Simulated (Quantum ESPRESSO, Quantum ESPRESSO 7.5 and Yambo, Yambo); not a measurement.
**A GW chain in Yambo: Te2Mo (2H monolayer)**

Aim: the G0W0 gap of Te2Mo (2H monolayer) on PBE, step by step.

Main program and level: Quantum ESPRESSO 7.5 and Yambo 5.3.0; PBE and many-body steps on it, plane waves.

**What was measured.**

- Gap 1.175 eV: optical gap, A:1s exciton energy at zero field; optical transmission; 4 K; monolayer (exfoliated monolayer encapsulated in hBN) (“Revealing exciton masses and dielectric properties of monolayer semiconductors with high magnetic fields”, 2019, pmc:6744484).

- Gap 1.352 ± 0.003 eV: free-particle direct gap at K; magneto-absorption of Rydberg excitons; 4 K; monolayer (exfoliated monolayer encapsulated in hBN; kappa assumed 4.4) (“Revealing exciton masses and dielectric properties of monolayer semiconductors with high magnetic fields”, 2019, pmc:6744484).

- Gap 1.9 eV: quasiparticle gap from dI/dV spectrum; scanning tunneling spectroscopy; 9 K; monolayer (MBE-grown monolayer on HOPG, 1H domain) on HOPG (“Electronic Janus lattice and kagome-like bands in coloring-triangular MoTe2 monolayers”, 2023, pmc:10562484).

- Gap 1.1 eV: direct optical gap (A exciton) from PL; photoluminescence; 300 K; monolayer (exfoliated monolayer on 90 nm SiO2/Si) on SiO2/Si (“Direct versus indirect band gap emission and exciton-exciton annihilation in atomically thin molybdenum ditelluride (MoTe2)”, 2016, arxiv:1602.03071).

This is a report of a sequence of runs, with most program output left out.

## (1) The structure

The cell holds 3 atoms: 1 Mo and 2 Te. Cell: a = 3.560 Å, b = 3.560 Å, c = 17.000 Å, α = 90.0°, β = 90.0°, γ = 120.0°. Vacuum lies along c.

Structure file:

```cif
data_structure
_symmetry_space_group_name_H-M 'P 1'
_symmetry_Int_Tables_number 1
_cell_length_a 3.5604
_cell_length_b 3.5604
_cell_length_c 17.0000
_cell_angle_alpha 90.000
_cell_angle_beta 90.000
_cell_angle_gamma 120.000
_cell_volume 186.63
loop_
_atom_site_label
_atom_site_type_symbol
_atom_site_fract_x
_atom_site_fract_y
_atom_site_fract_z
_atom_site_occupancy
Mo1 Mo 0.33333 0.66667 0.50000 1
Te2 Te 0.66667 0.33333 0.60649 1
Te3 Te 0.66667 0.33333 0.39351 1
```

The structure was relaxed with PBE. The runs that relaxed it are not among those shown. Spin-orbit coupling is left out unless a step names it.

## (2) Ground state

This step: Quantum ESPRESSO 7.5; DFT, PBE, plane waves, norm-conserving pseudopotentials.

The ground-state density comes first.

pw.in

```
&control
  calculation = 'scf'
  prefix = 'x'
  outdir = 'o'
  pseudo_dir = 'pseudo'
/
&system
  ibrav = 0
  nat = 3
  ntyp = 2
  ecutwfc = 88.0
  nbnd = 36
  force_symmorphic = .true.
/
&electrons
  conv_thr = 1e-10
  electron_maxstep = 80
  mixing_beta = 0.5
/
ATOMIC_SPECIES
  Mo 95.95 Mo.upf
  Te 127.6 Te.upf
CELL_PARAMETERS angstrom
  3.5604221049 0.0000000003 0.0000000000
  -1.7802110527 3.0834159909 0.0000000000
  0.0000000000 0.0000000000 17.0000000000
ATOMIC_POSITIONS crystal
  Mo 0.3333333333 0.6666666667 0.5000000000
  Te 0.6666666667 0.3333333333 0.6064934401
  Te 0.6666666667 0.3333333333 0.3935065599
K_POINTS automatic
  12 12 1 0 0 0
```

Command:

```sh
$ OMP_NUM_THREADS=1 mpirun -n 4 pw.x -nk 4 -in pw.in > pw.out
```

It took 98 s on 4 MPI ranks of Arm Neoverse V1, shared host; peak memory 0.88 GiB.

This step gave:

* total energy: -17178.5869 eV
* gap: 1.070 eV
* k of the valence top: 0.3333, 0.3333, 0
* k of the conduction bottom: 0.3333, 0.3333, 0
* least direct gap: 1.070 eV

The gap is direct, at (0.333, 0.333, 0.000).

## (3) Bands along the symmetry lines

The cheap functional maps the bands first; the places of the edges decide which points the dearer methods must see.

pw.in

```
&control
  calculation = 'bands'
  prefix = 'x'
  outdir = 'o'
  pseudo_dir = 'pseudo'
/
&system
  ibrav = 0
  nat = 3
  ntyp = 2
  ecutwfc = 88.0
  nbnd = 37
  force_symmorphic = .true.
/
&electrons
  conv_thr = 1e-9
  electron_maxstep = 80
  diago_full_acc = .true.
  diago_thr_init = 5e-6
/
ATOMIC_SPECIES
  Mo 95.95 Mo.upf
  Te 127.6 Te.upf
CELL_PARAMETERS angstrom
  3.5604221049 0.0000000003 0.0000000000
  -1.7802110527 3.0834159909 0.0000000000
  0.0000000000 0.0000000000 17.0000000000
ATOMIC_POSITIONS crystal
  Mo 0.3333333333 0.6666666667 0.5000000000
  Te 0.6666666667 0.3333333333 0.6064934401
  Te 0.6666666667 0.3333333333 0.3935065599
K_POINTS crystal
  25
  0.00000000 0.00000000 0.00000000 1
  0.06250000 0.00000000 0.00000000 1
  0.12500000 0.00000000 0.00000000 1
  0.18750000 0.00000000 0.00000000 1
  0.25000000 0.00000000 0.00000000 1
  0.31250000 0.00000000 0.00000000 1
  0.37500000 0.00000000 0.00000000 1
  0.43750000 0.00000000 0.00000000 1
  0.50000000 0.00000000 0.00000000 1
  0.47916667 0.04166667 0.00000000 1
  0.45833333 0.08333333 0.00000000 1
  0.43750000 0.12500000 0.00000000 1
  0.41666666 0.16666666 0.00000000 1
  0.39583333 0.20833333 0.00000000 1
  0.37500000 0.25000000 0.00000000 1
  0.35416666 0.29166666 0.00000000 1
  0.33333333 0.33333333 0.00000000 1
  0.29166666 0.29166666 0.00000000 1
  0.25000000 0.25000000 0.00000000 1
  0.20833333 0.20833333 0.00000000 1
  0.16666666 0.16666666 0.00000000 1
  0.12500000 0.12500000 0.00000000 1
  0.08333333 0.08333333 0.00000000 1
  0.04166667 0.04166667 0.00000000 1
  0.00000000 0.00000000 0.00000000 1
```

Run time: 22 s. Hardware: 4 MPI ranks; peak memory 0.62 GiB.

This step gave:

| Quantity | Value |
| --- | --- |
| gap | 1.070 eV |
| k of the valence top | 0.3333, 0.3333, 0 |
| k of the conduction bottom | 0.3333, 0.3333, 0 |
| least direct gap | 1.070 eV |

The gap is 1.070 eV, as in the run before at this level.

The electronic bands at the labelled points (eV, zero at the top of the highest filled band):

```csv
point,band 28,band 29,band 30,band 31,band 32,band 33,band 34,band 35
Γ,-1.63,-0.87,-0.87,-0.45,3.02,3.02,3.28,3.28
halfway,-1.66,-1.15,-1.02,-0.76,1.49,2.12,2.19,3.44
M,-2.26,-1.62,-0.73,-0.33,1.38,1.71,3.25,3.61
halfway,-2.64,-2.08,-1.61,-0.19,1.35,1.97,2.41,3.61
K,-2.91,-2.90,-1.73,0.00,1.07,1.87,2.48,3.97
halfway,-2.44,-1.46,-0.83,-0.57,1.30,1.80,1.94,3.39
Γ,-1.63,-0.87,-0.87,-0.45,3.02,3.02,3.28,3.28
```

## (4) Empty states on the mesh, 6×6×1 mesh, 279 bands

The sums over transitions need many empty states on a uniform mesh; this step solves for them.

pw.in

```
&control
  calculation = 'nscf'
  prefix = 'x'
  outdir = 'o'
  pseudo_dir = 'pseudo'
/
&system
  ibrav = 0
  nat = 3
  ntyp = 2
  ecutwfc = 88.0
  nbnd = 279
  force_symmorphic = .true.
/
&electrons
  conv_thr = 1e-9
  electron_maxstep = 80
  diago_full_acc = .true.
  diago_thr_init = 5e-6
/
ATOMIC_SPECIES
  Mo 95.95 Mo.upf
  Te 127.6 Te.upf
CELL_PARAMETERS angstrom
  3.5604221049 0.0000000003 0.0000000000
  -1.7802110527 3.0834159909 0.0000000000
  0.0000000000 0.0000000000 17.0000000000
ATOMIC_POSITIONS crystal
  Mo 0.3333333333 0.6666666667 0.5000000000
  Te 0.6666666667 0.3333333333 0.6064934401
  Te 0.6666666667 0.3333333333 0.3935065599
K_POINTS automatic
  6 6 1 0 0 0
```

Wall time 3.1 min (4 MPI ranks); peak memory 1.9 GiB.

Numbers from this step:

```yaml
gap: 1.070 eV
k_of_the_valence_top: 0.3333, 0.3333, 0
k_of_the_conduction_bottom: 0.3333, 0.3333, 0
least_direct_gap: 1.070 eV
k_points_computed: 7
lowest_point_of_the_top_converged_band_above_the_valence_top: 65.7151 eV
```

On this mesh the gap is 1.070 eV.

## (5) Conversion and set-up

This step: Yambo 5.3.0; conversion and set-up on PBE, plane waves, norm-conserving pseudopotentials.

The states are converted to the many-body program's format and the q mesh is built.

Command:

```sh
$ (cd o/x.save; p2y > p2y.log; mv SAVE ../..); yambo > setup.log
```

## (6) Screening and self-energy, 6×6×1 mesh, 279 bands, screening to 136.1 eV

Now the one-shot GW correction: screening in the RPA, then the self-energy of the levels asked for.

This step: G0W0 on PBE, plane waves, norm-conserving pseudopotentials.

gw3.in

```
HF_and_locXC
gw0
dyson
ppa
em1d
rim_cut
rim_w
RandQpts= 3000000
RandGvec= 100 RL
CUTGeo= "slab z"
RandGvecW= 9 RL
EXXRLvcs= 88 Ry
VXCRLvcs= 352 Ry
Chimod= "HARTREE"
% BndsRnXp
 1 | 279 |
%
NGsBlkXp= 10 Ry
% LongDrXp
 1 | 1 | 0 |
%
% GbndRnge
 1 | 279 |
%
DysSolver= "n"
ExtendOut
PPAPntXp= 27.21138 eV
% QPkrange
 7 | 7 | 30 | 33 |
 1 | 1 | 30 | 33 |
%
```

Command:

```sh
$ OMP_NUM_THREADS=1 mpirun -n 4 yambo -F gw3.in -J gw3 -C gw3 > gw3.log
```

This step gave:

```
G0W0 gap on the points computed              : 1.701 eV
starting gap on the mesh                     : 1.070 eV
k of the valence top                         : 0.3333, 0.3333, 0
k of the conduction bottom                   : 0.3333, 0.3333, 0
least direct G0W0 gap on the computed points : 1.701 eV
Z at the valence top                         : 0.7193
Z at the conduction bottom                   : 0.7126
```

The gap on the mesh goes from 1.07 eV to 1.70 eV, a correction of +0.63 eV.

Limits: finite bands, cutoff and mesh; no spin-orbit coupling. v1 is the top filled band, c1 the lowest empty one. The levels before and after the correction (eV, zero at the valence-band top of each column):

```
           conduction bottom  valence top
Kohn-Sham               1.07         0.00
     G0W0               1.70         0.00
```

```csv
,level,energy (eV)
Kohn-Sham,(0.333 0.333 0) v2,-1.726
Kohn-Sham,(0.333 0.333 0) v1,0.000
Kohn-Sham,(0.333 0.333 0) c1,1.070
Kohn-Sham,(0.333 0.333 0) c2,1.873
G0W0,(0.333 0.333 0) v2,-2.094
G0W0,(0.333 0.333 0) v1,0.000
G0W0,(0.333 0.333 0) c1,1.701
G0W0,(0.333 0.333 0) c2,2.440
```

## (7) Where the time went

Times are wall times on the hardware named with each run, good to a factor of about two.

```
                          step     time  memory (GiB)
                  ground state     98 s          0.88
bands along the symmetry lines     22 s          0.62
      empty states on the mesh  3.1 min           1.9
```

## (8) Summary of results

```
PBE gap              : 1.07 eV, direct
G0W0 gap on the mesh : 1.70 eV
GW settings          : 6×6×1 mesh, 279 bands, screening to 136.1 eV, Godby-Needs plasmon pole
known limits         : not at the basis limit; no spin-orbit coupling
```

**Reading.** G0W0 moves the gap on the mesh from 1.07 eV to 1.70 eV (+0.63 eV), with Z of 0.72 and 0.71 at the edges. Only 2 of the mesh's irreducible points were corrected, so a valley elsewhere could overtake. The dearest step here is «screening and self-energy». Against experiment, by G0W0@PBE: the direct gap of 1.70 eV lies +0.53 eV from the measured 1.175 eV (exciton, 4 K, encapsulated, 2019); the direct gap of 1.70 eV lies +0.35 eV from the measured 1.352 ± 0.003 eV (electronic, 4 K, encapsulated, 2019); the gap of 1.70 eV lies −0.20 eV from the measured 1.9 eV (electronic, 9 K, on HOPG, 2023); the direct gap of 1.70 eV lies +0.60 eV from the measured 1.1 eV (exciton, 300 K, on SiO2/Si, 2016). An exciton line or allowed optical edge lies below the quasiparticle gap by the binding energy; a forbidden edge can push the onset above it. The computed sheet is free-standing; a substrate or cover screens it further and lowers both gap and binding, while the exciton line moves little. The calculation has static nuclei and no excitons; a measured gap holds zero-point and thermal motion, which mostly lowers it. With atoms this heavy the missing spin-orbit coupling can matter too. Bands and cutoff are finite, so the gap is not at the basis limit. The miss can reach some tenths of an eV and take either sign; the mesh is an error of its own. In the G0W0 run levels were corrected at 2 k points alone, so a gap called «on the mesh» is the least over those, and an edge elsewhere would be missed.

[Paths, hosts, dates, memory and timing lines, banners, echoed tables and standing remarks are left out of the program output.]

[Logs are printed without paths, hosts, clocks, repeated set-up lines and the standing remarks that a program may print on its own settings, such as how far it seeks lower states.]

[Runs of the session that timed out or met a known fault of the program may be left out.]

[Hosts, paths, dates, database ids (printed as entryN), source tags and the programs' standing remarks are cut or masked in the printed files.]
